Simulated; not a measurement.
# V_B-H1 (0) in a 64-atom cell of BP (F-43m)

One charge state (0) of a complex in BP (F-43m), run in a cell of 64 host atoms with 1 B taken out and 1 H put in.

Method: plane-wave PAW DFT, r2SCAN; relaxation and single points of a defect supercell.

## Step 1: Set-up

The cell holds 64 atoms: 31 B, 32 P and 1 H. Its edges and angles: a = 9.073 Å, b = 9.073 Å, c = 9.073 Å, α = 90.0°, β = 90.0°, γ = 90.0°. It derives from BP (space group F-43m). Nearest the centre at fractional (0.500, 0.500, 0.500): H64 at 0.53 Å, P8 at 1.96 Å, P46 at 1.96 Å, P31 at 1.96 Å, P53 at 1.96 Å, B27 at 3.21 Å, B19 at 3.21 Å, B12 at 3.21 Å.

Structure file:

```xyz
64
Lattice="9.0731 0.0000 0.0000 0.0000 0.0000 -9.0731 0.0000 9.0731 0.0000" Properties=species:S:1:pos:R:3 pbc="T T T"
B     0.0000    0.0000    0.0000
B     0.0000    2.2683   -2.2683
B     2.2683    2.2683    0.0000
B     2.2683    0.0000   -2.2683
P     1.1341    3.4024   -1.1341
P     1.1341    1.1341   -3.4024
P     3.4024    1.1341   -1.1341
P     3.4024    3.4024   -3.4024
B     0.0000    4.5365    0.0000
B     0.0000    6.8048   -2.2683
B     2.2683    6.8048    0.0000
B     2.2683    4.5365   -2.2683
P     1.1341    7.9389   -1.1341
P     1.1341    5.6707   -3.4024
P     3.4024    5.6707   -1.1341
P     3.4024    7.9389   -3.4024
B     0.0000    0.0000   -4.5365
B     0.0000    2.2683   -6.8048
B     2.2683    2.2683   -4.5365
B     2.2683    0.0000   -6.8048
P     1.1341    3.4024   -5.6707
P     1.1341    1.1341   -7.9389
P     3.4024    1.1341   -5.6707
P     3.4024    3.4024   -7.9389
B     0.0000    4.5365   -4.5365
B     0.0000    6.8048   -6.8048
B     2.2683    6.8048   -4.5365
B     2.2683    4.5365   -6.8048
P     1.1341    7.9389   -5.6707
P     1.1341    5.6707   -7.9389
P     3.4024    5.6707   -5.6707
P     3.4024    7.9389   -7.9389
B     4.5365    0.0000    0.0000
B     4.5365    2.2683   -2.2683
B     6.8048    2.2683    0.0000
B     6.8048    0.0000   -2.2683
P     5.6707    3.4024   -1.1341
P     5.6707    1.1341   -3.4024
P     7.9389    1.1341   -1.1341
P     7.9389    3.4024   -3.4024
B     4.5365    4.5365    0.0000
B     4.5365    6.8048   -2.2683
B     6.8048    6.8048    0.0000
B     6.8048    4.5365   -2.2683
P     5.6707    7.9389   -1.1341
P     5.6707    5.6707   -3.4024
P     7.9389    5.6707   -1.1341
P     7.9389    7.9389   -3.4024
B     4.5365    0.0000   -4.5365
B     4.5365    2.2683   -6.8048
B     6.8048    2.2683   -4.5365
B     6.8048    0.0000   -6.8048
P     5.6707    3.4024   -5.6707
P     5.6707    1.1341   -7.9389
P     7.9389    1.1341   -5.6707
P     7.9389    3.4024   -7.9389
B     4.5365    6.8048   -6.8048
B     6.8048    6.8048   -4.5365
B     6.8048    4.5365   -6.8048
P     5.6707    7.9389   -5.6707
P     5.6707    5.6707   -7.9389
P     7.9389    5.6707   -5.6707
P     7.9389    7.9389   -7.9389
H     4.2310    4.2310   -4.2310
```

Known beforehand: the electronic dielectric constant, 9.31, and the static one, 9.42, computed on the host (DFPT, PBEsol, on the r2SCAN cell), and a cell off the functional's own equilibrium shifts the ionic part.

The cell's shortest repeat is 9.1 Å.

## Step 2: Relaxation, r2SCAN

Random displacements of about 0.05 Å break the site symmetry at the start, so that the relaxation can reach a distorted minimum if there is one. Forces are taken at the zone centre alone.

The input, q0.relax_smeared/input.yaml:

```yaml
crystal:
  lattice:
    - [4.53654177, 0.0, 0.0]
    - [0.0, 0.0, -4.53654177]
    - [0.0, 4.53654177, 0.0]
  atoms:
    - { symbol: B, position: [0.0, 0.0, 0.0] }
    - { symbol: B, position: [0.0, 0.5, 0.5] }
    - { symbol: B, position: [0.5, 0.0, 0.5] }
    - { symbol: B, position: [0.5, 0.5, 0.0] }
    - { symbol: P, position: [0.25, 0.25, 0.75] }
    - { symbol: P, position: [0.25, 0.75, 0.25] }
    - { symbol: P, position: [0.75, 0.25, 0.25] }
    - { symbol: P, position: [0.75, 0.75, 0.75] }
  supercell: [2, 2, 2]
  defects:
    - { vacancy: 56 }
    - { interstitial: { symbol: H, position: [0.466325, 0.466325, 0.466325] } }
basis:
  ecutwfc: 500
  xc_grid: 2
hamiltonian:
  xc: r2scan
kpoints:
  mp_grid: { grid: [1, 1, 1] }
scf:
  occupations: { method: fermi_dirac, width: 0.01 }
  max_iter: 100
output:
  forces: true
  charged_corrections:
    epsilon: 9.31
    static_epsilon: 9.42
    defect_position: [0.5, 0.5, 0.5]
relax:
  f_tol: 0.01
  max_steps: 80
  random_displacement: { amplitude: 0.05, seed: 3307 }
checkpoint:
  write: "../q0.relax_smeared.run"
  compress: false
  write_wavefunctions: true
  write_every: 100000
```

Run with:

```console
$ dft run input.yaml --threads 4 --pin off --max-ram 9420MiB --backend cpu --events-out ev --progress --plain --runs-dir out
```

Numbers of over 12 decimals in the logs are rounded to 6 here.

Log:

```text
[... repeated set-up lines and file paths are left out, and long positions are rounded to six places ...]
Engine: dft, aarch64-unknown-linux-gnu
Pseudopotentials: kind: paw
Pseudopotential: B, paw, valence charge 3, recommended cutoff 500 eV (meta_gga), B.paw
Pseudopotential: P, paw, valence charge 5, recommended cutoff 500 eV (meta_gga), P.paw
Pseudopotential: H, paw, valence charge 1, recommended cutoff 500 eV (meta_gga), H.paw
Functional definition: r2SCAN
  parameter k0 = 0.174
  parameter k1 = 0.065
  parameter a1 = 4.9479
  exchange = r2scan_x(k0 = k0, k1 = k1, a1 = a1)
  correlation = r2scan_c
Crystal: 64 atoms, lattice volume = 746.904 Å³
Basis set: ecut = 500 eV, 18949 PW (Γ), exchange–correlation on 144×144×144 points (8 copies of the dense FFT grid, shifted against one another)
Bands: 191, of which v1, the nominal top of the filled ones, is band 127 counted from 1 (126 counted from 0)
Symmetry: 1 space group operations
k-points: 1
Non-local potential: B, projectors of the file, l = 0: 2, l = 1: 2, l = 2: 1
Non-local potential: P, projectors of the file, l = 0: 2, l = 1: 2, l = 2: 2
Non-local potential: H, projectors of the file, l = 0: 2, l = 1: 1
PAW form: soft (Blöchl's): semilocal exchange-correlation on the pseudo side does not see the compensation charge
PAW frozen core: B, regenerated for the run's functional (the file was generated under x = pbe(κ = 0.804, μ = 0.219515), c = pbe(β = 0.066725))
PAW frozen core: P, regenerated for the run's functional (the file was generated under x = pbe(κ = 0.804, μ = 0.219515), c = pbe(β = 0.066725))
PAW one-centre angular grid: B, 302 points (default); XC on 160 Gauss nodes
PAW one-centre angular grid: P, 302 points (default); XC on 160 Gauss nodes
PAW one-centre angular grid: H, 302 points (default); XC on 160 Gauss nodes
Initial density: superposition of atomic densities (neutral atoms: chi_scale 0, normalization atom), corrected by the library's trained network
Initial wavefunctions: pseudopotential atomic-orbital guess
Functional: x = r2scan, c = r2scan; τ floored in thin density (d = 2e-4 eV/Å³)
SCF iter   1: F=—  HF=-29179.892697 eV  |F-HF|=—  |Δ(HF+E_count)|=         —  Δρ=8.16e-3  dr2=7.86e-1  dr2_τ=4.37e0  ethr=1.77e-3  ⟨swp⟩=8.0  Hψ=945  notcnv=0  defer=26
preconditioner: auto → Resta (q_TF=auto, 2.279 Å⁻¹)  ε∞=4.6  [insulator: Δε(μ)=0.119 eV  Ē_g=11.348 eV  σ=0.010 eV  W_gap=0.99  n_scr=146 (ndim 8)  ℏωp=21.7 eV  f_vac=0.000  D(μ)=1.01/eV (n_scr^D=0)  ε∞_Penn≈4.6]
SCF iter   2: F=—  HF=-29181.033434 eV  |F-HF|=—  |Δ(HF+E_count)|=    1.14e0  Δρ=7.35e-3  dr2=8.22e-1  dr2_τ=1.79e-2  ethr=3.09e-4  ⟨swp⟩=3.0  Hψ=324  notcnv=0  defer=57
SCF iter   3: F=—  HF=-29181.021790 eV  |F-HF|=—  |Δ(HF+E_count)|=   1.16e-2  Δρ=4.89e-3  dr2=2.56e-1  dr2_τ=4.17e-3  ethr=3.09e-4  ⟨swp⟩=2.0  Hψ=139  notcnv=0  defer=57
SCF iter   4: F=—  HF=-29181.011904 eV  |F-HF|=—  |Δ(HF+E_count)|=   9.89e-3  Δρ=2.28e-3  dr2=5.94e-2  dr2_τ=6.10e-4  ethr=1.01e-4  ⟨swp⟩=2.0  Hψ=135  notcnv=0  defer=57
SCF iter   5: F=—  HF=-29181.016587 eV  |F-HF|=—  |Δ(HF+E_count)|=   4.68e-3  Δρ=3.20e-3  dr2=1.88e-1  dr2_τ=2.30e-3  ethr=2.34e-5  ⟨swp⟩=2.0  Hψ=147  notcnv=0  defer=57  recentre
SCF iter   6: F=—  HF=-29181.009750 eV  |F-HF|=—  |Δ(HF+E_count)|=   6.84e-3  Δρ=4.85e-4  dr2=2.58e-3  dr2_τ=7.30e-5  ethr=2.34e-5  ⟨swp⟩=2.0  Hψ=137  notcnv=0  defer=57
SCF iter   7: F=—  HF=-29181.009956 eV  |F-HF|=—  |Δ(HF+E_count)|=   2.06e-4  Δρ=4.88e-4  dr2=3.88e-3  dr2_τ=4.11e-5  ethr=1.02e-6  ⟨swp⟩=2.0  Hψ=222  notcnv=0  defer=57
SCF iter   8: F=—  HF=-29181.009911 eV  |F-HF|=—  |Δ(HF+E_count)|=   4.50e-5  Δρ=2.64e-4  dr2=1.12e-3  dr2_τ=5.04e-6  ethr=1.02e-6  ⟨swp⟩=1.0  Hψ=134  notcnv=0  defer=57
SCF iter   9: F=—  HF=-29181.010356 eV  |F-HF|=—  |Δ(HF+E_count)|=   4.45e-4  Δρ=6.25e-5  dr2=5.99e-5  dr2_τ=3.02e-7  ethr=4.42e-7  ⟨swp⟩=1.0  Hψ=191  notcnv=0  defer=57
SCF iter  10: F=-29181.010354 eV  HF=-29181.010354 eV  |F-HF|=7.70e-8  |Δ(HF+E_count)|=   1.28e-6  Δρ=4.51e-6  dr2=2.04e-7  dr2_τ=5.32e-9  ethr=9.84e-10  ⟨swp⟩=4.0  Hψ=579  notcnv=0
SCF 1 converged in 10 iterations: F = -29181.010354 eV  dr2 = 2.04e-7
  greatest PAW one-centre occupation: 0.782 electrons in one spin orbital (limit 2), on the P atom at site 52 (counted from 0), in its partial waves of l = 0
relax step   1: F+E_penalty+E_count = -29181.01035426 eV  Δ(F+E_penalty+E_count) = +0.000e0 eV  max|allowed force component| = 2.143e0 eV/Å  Δτ_max = 0.0000 Å  (10 SCF iters, dr2 threshold 2.50e-6 eV, accepted)
[... the SCF cycles and remarks between the steps are left out from here to the last step ...]
relax step   2: F+E_penalty+E_count = -29182.68023922 eV  Δ(F+E_penalty+E_count) = -1.670e0 eV  max|allowed force component| = 1.092e0 eV/Å  Δτ_max = 0.1982 Å  (9 SCF iters, dr2 threshold 1.00e-4 eV, accepted)
relax step   3: F+E_penalty+E_count = -29183.06726231 eV  Δ(F+E_penalty+E_count) = -3.870e-1 eV  max|allowed force component| = 1.908e-1 eV/Å  Δτ_max = 0.0725 Å  (8 SCF iters, dr2 threshold 7.45e-5 eV, accepted)
relax step   4: F+E_penalty+E_count = -29183.07599183 eV  Δ(F+E_penalty+E_count) = -8.730e-3 eV  max|allowed force component| = 6.094e-2 eV/Å  Δτ_max = 0.0234 Å  (9 SCF iters, dr2 threshold 2.28e-6 eV, accepted)
relax step   5: F+E_penalty+E_count = -29183.07701588 eV  Δ(F+E_penalty+E_count) = -1.024e-3 eV  max|allowed force component| = 2.710e-2 eV/Å  Δτ_max = 0.0139 Å  (8 SCF iters, dr2 threshold 2.32e-7 eV, accepted)
relax step   6: F+E_penalty+E_count = -29183.07782313 eV  Δ(F+E_penalty+E_count) = -8.073e-4 eV  max|allowed force component| = 3.536e-2 eV/Å  Δτ_max = 0.0205 Å  (9 SCF iters, accepted)
relax step   7: F+E_penalty+E_count = -29183.07900757 eV  Δ(F+E_penalty+E_count) = -1.184e-3 eV  max|allowed force component| = 5.116e-2 eV/Å  Δτ_max = 0.0371 Å  (10 SCF iters, dr2 threshold 2.47e-7 eV, accepted)
relax step   8: F+E_penalty+E_count = -29183.07923846 eV  Δ(F+E_penalty+E_count) = -2.309e-4 eV  max|allowed force component| = 5.632e-2 eV/Å  Δτ_max = 0.0395 Å  (6 SCF iters, dr2 threshold 2.62e-6 eV, accepted)
relax step   9: F+E_penalty+E_count = -29183.08034934 eV  Δ(F+E_penalty+E_count) = -1.111e-3 eV  max|allowed force component| = 2.649e-2 eV/Å  Δτ_max = 0.0177 Å  (6 SCF iters, dr2 threshold 3.17e-6 eV, accepted)
relax step  10: F+E_penalty+E_count = -29183.08088481 eV  Δ(F+E_penalty+E_count) = -5.355e-4 eV  max|allowed force component| = 2.157e-2 eV/Å  Δτ_max = 0.0089 Å  (9 SCF iters, dr2 threshold 1.55e-7 eV, accepted)
relax step  11: F+E_penalty+E_count = -29183.08150841 eV  Δ(F+E_penalty+E_count) = -6.236e-4 eV  max|allowed force component| = 6.621e-2 eV/Å  Δτ_max = 0.0357 Å  (9 SCF iters, dr2 threshold 1.03e-7 eV, accepted)
relax step  12: F+E_penalty+E_count = -29183.08246668 eV  Δ(F+E_penalty+E_count) = -9.583e-4 eV  max|allowed force component| = 6.483e-2 eV/Å  Δτ_max = 0.0251 Å  (6 SCF iters, dr2 threshold 2.91e-6 eV, accepted)
relax step  13: F+E_penalty+E_count = -29183.08352919 eV  Δ(F+E_penalty+E_count) = -1.063e-3 eV  max|allowed force component| = 2.238e-1 eV/Å  Δτ_max = 0.1970 Å  (7 SCF iters, dr2 threshold 4.03e-6 eV, accepted)
relax step  14: F+E_penalty+E_count = -29183.08870276 eV  Δ(F+E_penalty+E_count) = -5.174e-3 eV  max|allowed force component| = 9.974e-2 eV/Å  Δτ_max = 0.0729 Å  (6 SCF iters, dr2 threshold 4.80e-5 eV, accepted)
relax step  15: F+E_penalty+E_count = -29183.09340748 eV  Δ(F+E_penalty+E_count) = -4.705e-3 eV  max|allowed force component| = 7.407e-2 eV/Å  Δτ_max = 0.0778 Å  (6 SCF iters, dr2 threshold 1.98e-6 eV, accepted)
relax step  16: F+E_penalty+E_count = -29183.09324310 eV  Δ(F+E_penalty+E_count) = +1.644e-4 eV  max|allowed force component| = 7.690e-2 eV/Å  Δτ_max = 0.0512 Å  (6 SCF iters, dr2 threshold 1.09e-6 eV, rejected (line search))
relax step  17: F+E_penalty+E_count = -29183.09340819 eV  Δ(F+E_penalty+E_count) = -7.125e-7 eV  max|allowed force component| = 7.403e-2 eV/Å  Δτ_max = 0.0000 Å  (7 SCF iters, accepted)
relax step  18: F+E_penalty+E_count = -29183.09326261 eV  Δ(F+E_penalty+E_count) = +1.456e-4 eV  max|allowed force component| = 7.678e-2 eV/Å  Δτ_max = 0.0508 Å  (5 SCF iters, dr2 threshold 3.02e-6 eV, rejected (line search))
relax step  19: F+E_penalty+E_count = -29183.09507365 eV  Δ(F+E_penalty+E_count) = -1.665e-3 eV  max|allowed force component| = 3.345e-2 eV/Å  Δτ_max = 0.0166 Å  (7 SCF iters, accepted)
relax step  20: F+E_penalty+E_count = -29183.09528751 eV  Δ(F+E_penalty+E_count) = -2.139e-4 eV  max|allowed force component| = 2.461e-2 eV/Å  Δτ_max = 0.0276 Å  (6 SCF iters, dr2 threshold 2.28e-7 eV, accepted)
relax step  21: F+E_penalty+E_count = -29183.09445640 eV  Δ(F+E_penalty+E_count) = +8.311e-4 eV  max|allowed force component| = 6.521e-2 eV/Å  Δτ_max = 0.0108 Å  (6 SCF iters, dr2 threshold 1.24e-7 eV, rejected (line search))
SCF iter   1: F=—  HF=-29183.094743 eV  |F-HF|=—  |Δ(HF+E_count)|=         —  Δρ=3.59e-4  dr2=7.43e-4  dr2_τ=3.34e-4  ethr=3.55e-6  ⟨swp⟩=6.0  Hψ=461  notcnv=0  defer=54
SCF iter   2: F=—  HF=-29183.094894 eV  |F-HF|=—  |Δ(HF+E_count)|=   1.51e-4  Δρ=2.00e-4  dr2=1.90e-4  dr2_τ=2.57e-6  ethr=2.93e-7  ⟨swp⟩=2.0  Hψ=256  notcnv=0  defer=54
SCF iter   3: F=—  HF=-29183.094904 eV  |F-HF|=—  |Δ(HF+E_count)|=   1.03e-5  Δρ=4.34e-5  dr2=2.99e-5  dr2_τ=7.46e-7  ethr=7.47e-8  ⟨swp⟩=2.0  Hψ=220  notcnv=0  defer=54
SCF iter   4: F=—  HF=-29183.095418 eV  |F-HF|=—  |Δ(HF+E_count)|=   5.14e-4  Δρ=1.83e-5  dr2=5.68e-6  dr2_τ=1.34e-7  ethr=1.18e-8  ⟨swp⟩=2.0  Hψ=235  notcnv=0  defer=54
SCF iter   5: F=—  HF=-29183.095418 eV  |F-HF|=—  |Δ(HF+E_count)|=   2.44e-7  Δρ=5.28e-6  dr2=1.90e-7  dr2_τ=3.83e-9  ethr=2.24e-9  ⟨swp⟩=2.0  Hψ=142  notcnv=0  defer=54
SCF iter   6: F=-29183.095418 eV  HF=-29183.095418 eV  |F-HF|=7.89e-9  |Δ(HF+E_count)|=   1.01e-7  Δρ=1.32e-6  dr2=2.28e-8  dr2_τ=6.71e-10  ethr=3.94e-11  ⟨swp⟩=5.0  Hψ=564  notcnv=0
SCF 22 converged in 6 iterations: F = -29183.095418 eV  dr2 = 2.28e-8
relax step  22: F+E_penalty+E_count = -29183.09541783 eV  Δ(F+E_penalty+E_count) = -1.303e-4 eV  max|allowed force component| = 4.852e-3 eV/Å  Δτ_max = 0.0051 Å  (6 SCF iters, accepted)
NSCF: frozen V_eff on 1 k-points
the band table was solved once a step of the walk had ended and its energy, with any forces and stress, was formed, with the checks that follow a solve (995 applications of the Hamiltonian). They found nothing against the state; [...]
iter 1 solved again at ethr=9.04e-12 eV; its pass at ethr=3.10e-3 eV (dr2=2.30e-8 eV) is discarded
SCF iter   1: F=—  HF=-29183.095418 eV  |F-HF|=—  |Δ(HF+E_count)|=         —  Δρ=1.32e-6  dr2=2.28e-8  dr2_τ=6.72e-10  ethr=9.04e-12  ⟨swp⟩=2.0  Hψ=532  notcnv=0
SCF iter   2: F=-29183.095418 eV  HF=-29183.095418 eV  |F-HF|=2.12e-9  |Δ(HF+E_count)|=   1.61e-9  Δρ=7.51e-7  dr2=3.87e-9  dr2_τ=1.20e-10  ethr=8.97e-12  ⟨swp⟩=4.0  Hψ=374  notcnv=0
SCF 23 converged in 2 iterations: F = -29183.095418 eV  dr2 = 3.87e-9
NSCF: frozen V_eff on 1 k-points
the band table was solved once a step of the walk had ended and its energy, with any forces and stress, was formed, with the checks that follow a solve (714 applications of the Hamiltonian). They found nothing against the state; [...]
SCF converged after 2 iterations
Free energy (F): -29183.095418 eV
Harris-Foulkes:  -29183.095418 eV  (|F-HF|=2.12e-9)
Internal energy: -29183.095369 eV  (E = F + TS)
E sigma→0 (E₀):  -29183.095393 eV
Entropy (-TS):   -0.000049 eV (-0.001 meV/atom)
Fermi energy:    9.839384 eV
--- Per-component energies (eV) ---
  E_band       = 596.249291
  E_kinetic    = 3874.541352
  E_local      = -2213.361604  (includes V_loc(G=0)·N_el)
  E_nonlocal   = 1402.283276
  E_hartree    = 573.805625
  E_xc         = -2894.082361
  E_vxc        = -3433.262479  (∫ρ·V_xc dr)
  E_paw        = -20907.838693  (= ΣΔE_a)
  E_vpaw       = -338.273814  (= ΣTr[D̂ρ^β])
  E_aug_tail   = -0.000446  (compensation charges beyond the density's cutoff)
  E_vtau       = 156.711823  (kinetic-family band-sum trace: ∫τ·v_τ [+ j·A + Jᵃ·Aᵃ] dr)
  E_ewald      = -9014.963864
  E_core_change = -3.478653  (= ΣΔE_core)
  E_smearing   = -0.000049  (= −TS)
  E_closure    = -0.000000  (closes the sum)
  Σ components = -29183.095418   (vs F -29183.095418, Δ=0.00e0)
--- Forces (eV/Å), atoms counted from 1 ---
  atom   1  B      0.00037241    -0.00030369     0.00011408
  atom   2  B      0.00004023    -0.00077954    -0.00033300
  [... 5 atoms left out ...]
  atom   8  P     -0.00262196     0.00201479     0.00365561
  [... 3 atoms left out ...]
  atom  12  B     -0.00147563    -0.00207234     0.00151167
  [... 6 atoms left out ...]
  atom  19  B      0.00086105     0.00010822    -0.00016464
  [... 7 atoms left out ...]
  atom  27  B      0.00064715    -0.00040581     0.00007736
  [... 3 atoms left out ...]
  atom  31  P      0.00159793     0.00053976     0.00088714
  [... 10 atoms left out ...]
  atom  42  B      0.00136858    -0.00004265     0.00018788
  [... 1 atom left out ...]
  atom  44  B      0.00250106    -0.00012602     0.00204740
  [... 1 atom left out ...]
  atom  46  P     -0.00141389     0.00072692    -0.00257043
  [... 6 atoms left out ...]
  atom  53  P      0.00335240    -0.00238668    -0.00488876
  [... 10 atoms left out ...]
  atom  64  H     -0.00298622     0.00141742     0.00081666
  max |Σ_I F_I| component: 1.68e-3 eV/Å
--- Band table (eV) ---
  k-point 0: bands = ["-7.1246", "-5.6355", "-5.6249", "-5.6102", [... 183 left out ...] "16.0765", "16.1227", "16.1576", "16.2642"]
--- Relaxed structure (22 steps of the walk, 19 accepted, 0 SCFs on fresh bases) ---
  F+E_penalty+E_count = -29183.09541783 eV   max|allowed force component| = 4.852e-3 eV/Å
  atoms:
    - { symbol: B, position: [-0.000536, -0.000277, 0.000613] }
    - { symbol: B, position: [-0.001129, 0.249937, 0.251508] }
    [... 5 atoms left out ...]
    - { symbol: P, position: [0.369363, 0.369610, 0.364880] }
    [... 3 atoms left out ...]
    - { symbol: B, position: [0.250669, 0.250918, 0.500361] }
    [... 6 atoms left out ...]
    - { symbol: B, position: [0.246355, 0.499129, 0.245495] }
    [... 7 atoms left out ...]
    - { symbol: B, position: [0.249023, 0.500016, 0.752395] }
    [... 3 atoms left out ...]
    - { symbol: P, position: [0.371793, 0.626818, 0.636440] }
    [... 10 atoms left out ...]
    - { symbol: B, position: [0.499752, 0.249291, 0.752390] }
    [... 1 atom left out ...]
    - { symbol: B, position: [0.745408, 0.253797, 0.498565] }
    [... 1 atom left out ...]
    - { symbol: P, position: [0.626587, 0.372045, 0.636455] }
    [... 6 atoms left out ...]
    - { symbol: P, position: [0.625785, 0.626009, 0.374116] }
    [... 10 atoms left out ...]
    - { symbol: H, position: [0.477038, 0.477191, 0.416246] }
```

The job ended after 2.1 min (4 threads of Arm Neoverse V2, shared host; peak memory 1.1 GiB; 8.1 min of CPU time).

Step by step:

```tsv
step	energy less that of the first step (eV)	largest force component (eV/Å)
1	0.0000	2.1430
2	-1.6699	1.0919
3	-2.0569	0.1908
4	-2.0656	0.0609
5	-2.0667	0.0271
6	-2.0675	0.0354
7	-2.0687	0.0512
8	-2.0689	0.0563
9	-2.0700	0.0265
10	-2.0705	0.0216
11	-2.0712	0.0662
12	-2.0721	0.0648
13	-2.0732	0.2238
14	-2.0783	0.0997
15	-2.0831	0.0741
16	-2.0829	0.0769
17	-2.0831	0.0740
18	-2.0829	0.0768
19	-2.0847	0.0334
20	-2.0849	0.0246
21	-2.0841	0.0652
22	-2.0851	0.0049
```

Relaxation steps 16, 18, 21 were tried and not accepted.

The atoms that moved most (Å, from the sites as typed, ahead of the random displacement, the mean shift of all atoms taken out):

```tsv
atom	dx	dy	dz	length
H64	0.100	-0.453	-0.099	0.474
P8	-0.048	-0.090	0.048	0.113
P46	0.017	0.105	0.026	0.110
P31	-0.026	0.105	-0.017	0.110
B44	-0.039	-0.011	-0.035	0.054
B28	0.035	-0.012	0.039	0.053
B34	-0.007	-0.039	0.030	0.050
B19	-0.030	-0.039	0.007	0.050
```

The largest force component ends at 0.0049 eV/Å, within the tolerance of 0.01 eV/Å. The energy fell by 2.09 eV, counted from the randomly displaced start.

The atoms nearest to the centre after the run:

```tsv
atom	distance (Å)
H64	0.815
P53	1.978
P46	2.049
P31	2.052
P8	2.075
B44	3.154
B28	3.157
B12	3.198
B58	3.212
B57	3.214
B59	3.215
B51	3.225
B50	3.226
B42	3.228
B27	3.229
```

Neighbours of the added atoms: H64: P8 1.46, P53 1.95, P46 2.60 Å.

(Continued in part 2 of 2.)

[Logs are printed without paths, hosts, clocks, repeated set-up lines and the standing remarks that a program may print on its own settings, such as how far it seeks lower states.]

[Hosts, paths, dates, database ids (printed as entryN), source tags and the programs' standing remarks are cut or masked in the printed files.]

[A defect's name tells the site on which it was built; relaxed atoms can leave that site.]

[For some hosts the program warned that the k-mesh of the response run may be too coarse for force constants and the static dielectric constant; such warnings are not shown here.]
